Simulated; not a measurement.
# Preparing ZrO2 (P2_1/c) as a host crystal

Before any defect goes in: ZrO2 (P2_1/c) at rest, and how it screens a charge.

Calculated with an electronic-structure code; plane-wave PAW DFT, PBEsol; relaxation of the host's cell and atoms; PAW set soft_1, in the first sound run; inputs show where later runs differ.

## 1. Set-up

Symmetry: P2_1/c, No. 14, monoclinic system. The conventional cell has a = 5.154 Å, b = 5.228 Å, c = 5.330 Å, α = 90.00°, β = 99.44°, γ = 90.00°. Nearest to Zr lie 7 O at 2.06 to 2.26 Å. O has 3 Zr at 2.06 to 2.16 Å nearest. Nearest to O lie 4 Zr at 2.16 to 2.26 Å. Farther neighbours and most contacts between anions are not listed.

## 2. Host cell relaxation

Cell and atoms are relaxed together, until forces and stress fall under their thresholds.

cell/input.yaml reads:

```yaml
crystal:
  lattice:
    - [5.1539878, 0.0, 0.0]
    - [0.0, 5.2281087, 0.0]
    - [-0.873866, 0.0, 5.2575678]
  atoms:
    - { symbol: Zr, position: [0.72369083, 0.95785343, 0.79040241] }
    - { symbol: Zr, position: [0.72369083, 0.54214657, 0.29040241] }
    - { symbol: Zr, position: [0.27630917, 0.45785343, 0.70959759] }
    - { symbol: Zr, position: [0.27630917, 0.04214657, 0.20959759] }
    - { symbol: O, position: [0.0692086, 0.16628806, 0.84382813] }
    - { symbol: O, position: [0.0692086, 0.33371194, 0.34382813] }
    - { symbol: O, position: [0.55069697, 0.25742044, 0.02139567] }
    - { symbol: O, position: [0.44930303, 0.75742044, 0.47860433] }
    - { symbol: O, position: [0.55069697, 0.24257956, 0.52139567] }
    - { symbol: O, position: [0.44930303, 0.74257956, 0.97860433] }
    - { symbol: O, position: [0.9307914, 0.66628806, 0.65617187] }
    - { symbol: O, position: [0.9307914, 0.83371194, 0.15617187] }
basis:
  ecutwfc: 420
  xc_grid: 2
hamiltonian:
  xc: pbesol
  pseudopotentials: { kind: paw, paw: { folder: soft_1 }, xc_functional: pbe }
kpoints:
  mp_grid: { grid: [6, 6, 5] }
scf:
  occupations: { method: fixed }
  max_iter: 100
relax:
  f_tol: 0.005
  max_steps: 60
  cell: {}
output:
  forces: true
  stress: true
checkpoint:
  write: "../cell.run"
  compress: false
  write_wavefunctions: false
  write_every: 100000
```

Run with:

```bash
dft run input.yaml --threads 32 --pin off --max-ram 84787MiB --backend cuda --events-out ev --progress --plain --runs-dir out --max-vram 78GiB
```

Numbers of over 12 decimals in the logs are rounded to 6 here.

The program printed:

```text
[... repeated set-up lines and file paths are left out, and long positions are rounded to six places ...]
Engine: dft, aarch64-unknown-linux-gnu
Pseudopotentials: kind: paw
Pseudopotential: Zr, paw, valence charge 12, recommended cutoff 420 eV (normal), soft_1/Zr.paw
Pseudopotential: O, paw, valence charge 6, recommended cutoff 420 eV (normal), soft_1/O.paw
Functional definition: PBEsol
  exchange = pbesol_x
  correlation = pbesol_c
[...]
Crystal: 12 atoms, lattice volume = 141.668 Å³
Basis set: ecut = 420 eV, 2769 PW (Γ), exchange–correlation on 72×72×72 points (8 copies of the dense FFT grid, shifted against one another)
Bands: 60, of which v1, the nominal top of the filled ones, is band 48 counted from 1 (47 counted from 0)
Symmetry: 4 space group operations
Space group: P21/c (ITA 14), of the structure as read, at distance tolerance 5.2e-5 Å
k-points: 64 of 180
Non-local potential: Zr, projectors of the file, l = 0: 3, l = 1: 2, l = 2: 2, l = 3: 1
Non-local potential: O, projectors of the file, l = 0: 2, l = 1: 2, l = 2: 1
PAW form: soft (Blöchl's): semilocal exchange-correlation on the pseudo side does not see the compensation charge
PAW frozen core: Zr, regenerated for the run's functional, and the local potential with it (the file was generated under x = pbe(κ = 0.804, μ = 0.219515), c = pbe(β = 0.066725))
PAW frozen core: O, regenerated for the run's functional, and the local potential with it (the file was generated under x = pbe(κ = 0.804, μ = 0.219515), c = pbe(β = 0.066725))
PAW one-centre angular grid: Zr, 590 points (default); XC on 64 Gauss nodes
PAW one-centre angular grid: O, 110 points (default); XC on 64 Gauss nodes
Initial density: superposition of atomic densities (chi_scale 0.1, normalization cell, long waves kept (reshape's long-wave potential 0.02 eV rms))
Initial wavefunctions: pseudopotential atomic-orbital guess
[...]
Functional: x = pbesol(κ = 0.804, μ = 0.123457), c = pbesol(β = 0.046)
SCF iter   1: F=—  HF=-21023.572577 eV  |Δ(HF+E_count)|=         —  Δρ=5.12e-2  dr2=3.32e0  Hψ=12854
preconditioner: auto → Resta (q_TF=auto, 2.557 Å⁻¹)  ε∞=4.1  [insulator: Δε(μ)=3.447 eV  Ē_g=16.698 eV  n_scr=34 (ndim 8)  ℏωp=29.3 eV  f_vac=0.000  ε∞_Penn≈4.1]
SCF iter   2: F=—  HF=-21023.315486 eV  |Δ(HF+E_count)|=   2.57e-1  Δρ=3.02e-2  dr2=1.10e0  Hψ=4496
SCF iter   3: F=—  HF=-21023.238247 eV  |Δ(HF+E_count)|=   7.72e-2  Δρ=1.38e-2  dr2=2.76e-1  Hψ=5095
automatic band count: iteration 3 solves 56 bands in place of 60: the levels show a gap, and the empty bands left out lie too high to hold charge; the band table lists the bands solved (type scf.n_extra_bands for more)
[...]
SCF 1 converged in 9 iterations: F = -21023.195216 eV  dr2 = 3.51e-8
  greatest PAW one-centre occupation: 0.996 electrons in one spin orbital (limit 2), on the Zr atom at site 2 (counted from 0), in its partial waves of l = 0
relax step   1: F+E_penalty+E_count = -21023.19521624 eV  Δ(F+E_penalty+E_count) = +0.000e0 eV  max|allowed force component| = 6.885e-2 eV/Å  Δτ_max = 0.0000 Å  P = -3.245 GPa  Ω = 141.668 Å³  (9 SCF iters, dr2 threshold 1.00e-7 eV, accepted)
[... the SCF cycles and remarks between the steps are left out from here to the last step ...]
relax step   2: F+E_penalty+E_count = -21023.22150219 eV  Δ(F+E_penalty+E_count) = -2.629e-2 eV  max|allowed force component| = 4.329e-2 eV/Å  Δτ_max = 0.0075 Å  P = +0.820 GPa  Ω = 139.136 Å³  energy of the carried Pulay correction = +6.635e-3 eV  (6 SCF iters, dr2 threshold 1.20e-6 eV, accepted)
relax step   8: F+E_penalty+E_count = -21023.21772392 eV  Δ(F+E_penalty+E_count) = -1.603e-4 eV  max|allowed force component| = 9.122e-4 eV/Å  Δτ_max = 0.0022 Å  P = -0.003 GPa  Ω = 139.538 Å³  energy of the carried Pulay correction = +1.378e-4 eV  (5 SCF iters, dr2 threshold 2.41e-8 eV, accepted)
[...]
iter 1 solved again at ethr=1.64e-8 eV; its pass at ethr=3.10e-3 eV (dr2=1.57e-5 eV) is discarded
SCF iter   1: F=—  HF=-21023.217613 eV  |Δ(HF+E_count)|=         —  Δρ=3.72e-6  dr2=5.83e-9  Hψ=24512
[...]
SCF iter   2: F=—  HF=-21023.217598 eV  |Δ(HF+E_count)|=   1.48e-5  Δρ=1.86e-6  dr2=1.31e-9  Hψ=7814
SCF iter   3: F=—  HF=-21023.217598 eV  |Δ(HF+E_count)|=  8.66e-10  Δρ=9.58e-7  dr2=4.03e-10  Hψ=4615
SCF iter   4: F=-21023.217598 eV  HF=-21023.217598 eV  |Δ(HF+E_count)|=  4.47e-10  Δρ=2.96e-7  dr2=9.32e-11  Hψ=20396
SCF 9 converged in 4 iterations: F = -21023.217598 eV  dr2 = 9.32e-11
relax step   9: F+E_penalty+E_count = -21023.21759774 eV  Δ(F+E_penalty+E_count) = +1.262e-4 eV  max|allowed force component| = 9.071e-4 eV/Å  Δτ_max = 0.0000 Å  P = -0.004 GPa  Ω = 139.538 Å³  stress off target by 9.27e-3 GPa  SCF on the basis re-selected at this cell (its energy is not comparable with the rows above)  (4 SCF iters)
basis re-selected at this cell: Δ(F+E_penalty+E_count) = +1.262e-4 eV, ΔP = -0.001 GPa vs the last step (what re-selecting the basis moved, of the pressure what is left beyond the Pulay correction that the steps carried, after the strain that the cell walked [...]
SCF converged after 4 iterations
Free energy (F): -21023.217598 eV
Harris-Foulkes:  -21023.217598 eV  (|F-HF|=2.55e-11)
Internal energy: -21023.217598 eV  (E = F + TS)
E sigma→0 (E₀):  -21023.217598 eV
Fermi energy:    10.443520 eV
--- Per-component energies (eV) ---
  E_band       = -364.934221
  E_kinetic    = 2618.861253
  E_local      = -4937.108270  (includes V_loc(G=0)·N_el)
  E_nonlocal   = 714.969085
  E_hartree    = 1713.916935
  E_xc         = -1187.478902
  E_vxc        = -1464.820974  (∫ρ·V_xc dr)
  E_paw        = -12892.315557  (= ΣΔE_a)
  E_vpaw       = -724.675332  (= ΣTr[D̂ρ^β])
  E_aug_tail   = 0.006124  (compensation charges beyond the density's cutoff)
  E_ewald      = -7055.013453
  E_core_change = 0.945187  (= ΣΔE_core)
  E_smearing   = -0.000000  (= −TS)
  E_closure    = -0.000000  (closes the sum)
  Σ components = -21023.217598   (vs F -21023.217598, Δ=0.00e0)
--- Forces (eV/Å), atoms counted from 1 ---
  atom   1  Zr    -0.00000920     0.00000145     0.00003324
  atom   2  Zr    -0.00000920    -0.00000145     0.00003324
  atom   3  Zr     0.00000920     0.00000145    -0.00003324
  atom   4  Zr     0.00000920    -0.00000145    -0.00003324
  atom   5  O      0.00090714     0.00055178    -0.00005568
  atom   6  O      0.00090714    -0.00055178    -0.00005568
  [... 6 more lines of this table ...]
  max |Σ_I F_I| component: 1.08e-19 eV/Å
--- Stress (GPa, compression-positive) ---
       -0.004548       0.000000       0.001149
        0.000000       0.002452       0.000000
        0.001149       0.000000      -0.008989
  P = ⅓ Tr σ = -0.0037 GPa (-0.037 kbar)
--- Band table (eV; the first three rows and the last of 64) ---
  k-point 0: bands = ["-36.8815", "-36.8138", "-36.8059", "-36.8037", "-15.6209", "-15.5577", "-15.5555", "-15.1895", "-15.0957", [... rest cut ...]
  k-point 1: bands = ["-36.8747", "-36.8187", "-36.8060", "-36.8055", "-15.5845", "-15.5185", "-15.4929", "-15.2361", "-15.1607", [... rest cut ...]
--- Relaxed structure (7 steps of the walk, 7 accepted, 2 SCFs on fresh bases) ---
  F+E_penalty+E_count = -21023.21759774 eV   max|allowed force component| = 9.071e-4 eV/Å   (the final SCF, on the basis selected at the relaxed cell)
  cell:  # Å, volume = 139.5383 Å³
    - [5.127908, 7.896461396187345e-19, -0.0071125]
    - [8.010022554694678e-19, 5.211228, 5.831122196204252e-18]
    - [-0.876700, 5.730093496267719e-18, 5.222932]
  atoms:
    - { symbol: Zr, position: [0.722848, 0.956728, 0.790526] }
    - { symbol: Zr, position: [0.722848, 0.543272, 0.290526] }
    - { symbol: Zr, position: [0.277152, 0.456728, 0.709474] }
    - { symbol: Zr, position: [0.277152, 0.043272, 0.209474] }
    - { symbol: O, position: [0.069978, 0.163525, 0.841347] }
    - { symbol: O, position: [0.069978, 0.336475, 0.341347] }
  [... 6 more lines of this table ...]
```

Run time: 8.2 s. Hardware: 1 × NVIDIA GB200 with 32 threads of Arm Neoverse V2, shared host; peak memory 0.97 GiB.

Relaxation path:

| step | energy less that of the first step (eV) | largest force component (eV/Å) | pressure (GPa) | volume (Å³) |
| --- | --- | --- | --- | --- |
| 1 | 0.0000 | 0.0688 | -3.25 | 141.67 |
| 2 | -0.0263 | 0.0433 | 0.82 | 139.14 |
| 3 | -0.0268 | 0.0229 | 0.04 | 139.65 |
| 4 | -0.0269 | 0.0143 | -0.04 | 139.69 |
| 5 | -0.0272 | 0.0073 | -0.01 | 139.64 |
| 6 | -0.0274 | 0.0029 | 0.01 | 139.59 |
| 7 | -0.0223 | 0.0029 | -0.06 | 139.59 |
| 8 | -0.0225 | 0.0009 | 0.00 | 139.54 |
| 9* | -0.0224 | 0.0009 | 0.00 | 139.54 |

Relaxation steps marked * repeat the geometry before them on a plane-wave basis chosen anew for their cell, so energy and pressure can jump there. The log counts 2 steps on a newly chosen plane-wave basis, not all of them marked here; energy and pressure can jump at such steps.

The run keeps the 4 symmetry operations that it works with, so distortions that break them were not tested.

| cell as run | before | after | change |
| --- | --- | --- | --- |
| a (Å) | 5.154 | 5.128 | -0.5 % |
| b (Å) | 5.228 | 5.211 | -0.3 % |
| c (Å) | 5.330 | 5.296 | -0.6 % |
| β (°) | 99.44 | 99.61 | +0.2 % |
| volume (Å³/atom) | 11.81 | 11.63 | -1.5 % |

The atoms that moved most (Å, as changes of fractional coordinates times the final cell):

| atom | dx | dy | dz | length |
| --- | --- | --- | --- | --- |
| O12 | -0.006 | 0.014 | 0.013 | 0.020 |
| O6 | 0.006 | 0.014 | -0.013 | 0.020 |
| O11 | -0.006 | -0.014 | 0.013 | 0.020 |
| O5 | 0.006 | -0.014 | -0.013 | 0.020 |
| Zr2 | -0.004 | 0.006 | 0.001 | 0.007 |
| Zr1 | -0.004 | -0.006 | 0.001 | 0.007 |
| Zr4 | 0.004 | 0.006 | -0.001 | 0.007 |
| Zr3 | 0.004 | -0.006 | -0.001 | 0.007 |

This step gave:

```yaml
pressure: -0.003695 GPa
```

The relaxation ends with a largest force component of 9.1e-4 eV/Å and a pressure of 0.00 GPa.

## 3. Dielectric tensors of the host

The response to a uniform electric field gives the electronic dielectric tensor.

This step: plane-wave PAW DFPT, PBEsol; dielectric tensors, Born charges and zone-centre modes of the host; PAW set soft_1.

eps/input.yaml reads:

```yaml
crystal:
  lattice:
    - [5.1279083163, 0.0, -0.0071125001]
    - [0.0, 5.2112279209, 0.0]
    - [-0.8766996267, 0.0, 5.2229316043]
  atoms:
    - { symbol: Zr, position: [0.7228482262, 0.956728372, 0.7905263313] }
    - { symbol: Zr, position: [0.7228482262, 0.543271628, 0.2905263313] }
    - { symbol: Zr, position: [0.2771517738, 0.456728372, 0.7094736687] }
    - { symbol: Zr, position: [0.2771517738, 0.043271628, 0.2094736687] }
    - { symbol: O, position: [0.0699781314, 0.1635245298, 0.8413470271] }
    - { symbol: O, position: [0.0699781314, 0.3364754702, 0.3413470271] }
    - { symbol: O, position: [0.5513387855, 0.2577180443, 0.0204873365] }
    - { symbol: O, position: [0.4486612145, 0.7577180443, 0.4795126635] }
    - { symbol: O, position: [0.5513387855, 0.2422819557, 0.5204873365] }
    - { symbol: O, position: [0.4486612145, 0.7422819557, 0.9795126635] }
    - { symbol: O, position: [0.9300218686, 0.6635245298, 0.6586529729] }
    - { symbol: O, position: [0.9300218686, 0.8364754702, 0.1586529729] }
basis:
  ecutwfc: 420
hamiltonian:
  xc: pbesol
  pseudopotentials: { kind: paw, paw: { folder: soft_1 }, xc_functional: pbe }
kpoints:
  mp_grid: { grid: [5, 5, 5] }
scf:
  occupations: { method: fixed }
  max_iter: 100
phonons:
  method: dfpt
  dielectric: true
  rigid_motions: translations
```

The program printed:

```text
[...]
Crystal: 12 atoms, lattice volume = 139.538 Å³
Basis set: ecut = 420 eV, 2735 PW (Γ), exchange–correlation on 72×72×72 points (8 copies of the dense FFT grid, shifted against one another)
Bands: 60, of which v1, the nominal top of the filled ones, is band 48 counted from 1 (47 counted from 0)
Symmetry: 4 space group operations
k-points: 63 of 125 (irreducible under 1 space group operation, time reversal used)
[...]
SCF iter   1: F=—  HF=-21023.643651 eV  |Δ(HF+E_count)|=         —  Δρ=5.20e-2  dr2=3.43e0  Hψ=12273
[...]
SCF iter   2: F=—  HF=-21023.354011 eV  |Δ(HF+E_count)|=   2.90e-1  Δρ=3.06e-2  dr2=1.13e0  Hψ=4608
[...]
SCF iter  11: F=-21023.217618 eV  HF=-21023.217618 eV  |Δ(HF+E_count)|=  6.84e-10  Δρ=1.97e-7  dr2=5.66e-11  Hψ=23947
SCF 1 converged in 11 iterations: F = -21023.217618 eV  dr2 = 5.66e-11
[...]
the response reads at least the filled bands of the reference SCF and the lowest empty band at each k-point, and that SCF's band table does not vouch for those bands. The notice of the band table in this run's record says why
[...]
NSCF: frozen V_eff on 1 k-points
[...]
NSCF: frozen V_eff on 39 k-points, pencils in batches of 32, up to order 240
[...]
DFPT response loops at q = (0, 0, 0) (fractional): preconditioner auto → Resta (q_TF=auto, 2.563 Å⁻¹)  ε∞=4.1 (no band partly filled); β = 1.00, the filter's whole step (`scf.mixing.beta` (0.50) is not read by the response loops at its default; [...]
[...]
DFPT response loops at Γ: preconditioner auto → Resta (q_TF=auto, 2.563 Å⁻¹)  ε∞=4.1 (no band partly filled); β = 1.00, the filter's whole step (`scf.mixing.beta` (0.50) is not read by the response loops at its default; [...]
── the response to a field inside a basis, on 6×6×6 k-points: an SCF that follows is theirs, and a resumed run solves both again ──
[...]
SCF 1 converged in 5 iterations: F = -21023.002618 eV  dr2 = 3.06e-8
[...]
SCF converged after 11 iterations
[...]
296.27      1             2.9694
        307.36      1             0.0000
        308.48      1            71.9658
        312.73      1             0.0000
        324.38      1             0.0000
        337.52      1             0.0000
        340.78      1            30.3565
        348.62      1            55.1999
        375.43      1             0.0000
        377.34      1             0.0000
        390.24      1            52.0718
        404.15      1            30.2893
        458.99      1             0.0000
        467.56      1            18.4956
        475.21      1            30.8649
        479.77      1             0.0000
        525.21      1             0.0000
        536.05      1             0.0000
        560.89      1            14.4302
        591.76      1             0.0000
        617.77      1             0.0000
        625.98      1             0.1253
        703.25      1            18.1510
        736.10      1             0.0000
  optical modes at Γ + LO–TO along q̂ = [1.0000, 0.0000, 0.0000]:
      ω (cm⁻¹)  modes    IR ((D/Å)²/amu)
        106.77      1             0.0000
        167.86      1             0.0000
        174.00      1             0.0000
        175.19      1             0.0654
        183.06      1             0.0000
        219.49      1             0.0000
        233.70      1             6.0832
        238.28      1             0.0081
        249.10      1            19.3788
        296.80      1             0.4778
        307.36      1             0.0000
        312.73      1             0.0000
        324.38      1             0.0000
        337.52      1             0.0000
        340.78      1            30.3565
        348.40      1            50.7268
[...]
optical modes at Γ + LO–TO along q̂ = [0.0000, 1.0000, 0.0000]:
      ω (cm⁻¹)  modes    IR ((D/Å)²/amu)
[...]
optical modes at Γ + LO–TO along q̂ = [0.0000, 0.0000, 1.0000]:
      ω (cm⁻¹)  modes    IR ((D/Å)²/amu)
[...]
467.56      1            18.4956
        471.48      1            29.4439
        479.77      1             0.0000
        525.21      1             0.0000
        536.05      1             0.0000
        560.89      1            14.4302
        591.76      1             0.0000
        617.77      1             0.0000
        625.98      1             0.1253
        654.51      1            90.1969
        706.80      1            24.6418
        736.10      1             0.0000
```

Wall time 20 s (1 × NVIDIA GB200 with 32 threads); peak memory 3.2 GiB; 3 min of CPU time.

Electronic dielectric tensor:

```
5.40 0.00 0.17
0.00 5.46 0.00
0.17 0.00 5.07
```

Static dielectric tensor:

```
23.33  0.00  1.23
 0.00 21.49  0.00
 1.23  0.00 17.10
```

The principal values of the electronic dielectric tensor are 5.00, 5.46 and 5.47. The principal values of the static dielectric tensor are 16.87, 21.49 and 23.57.

(Continued in part 2 of 3.)

[Logs are printed without paths, hosts, clocks, repeated set-up lines and the standing remarks that a program may print on its own settings, such as how far it seeks lower states.]

[Hosts, paths, dates, database ids (printed as entryN), source tags and the programs' standing remarks are cut or masked in the printed files.]

[Runs of the host that timed out are not shown.]

[For some hosts the program warned that the k-mesh of the response run may be too coarse for force constants and the static dielectric constant; such warnings are not always shown.]
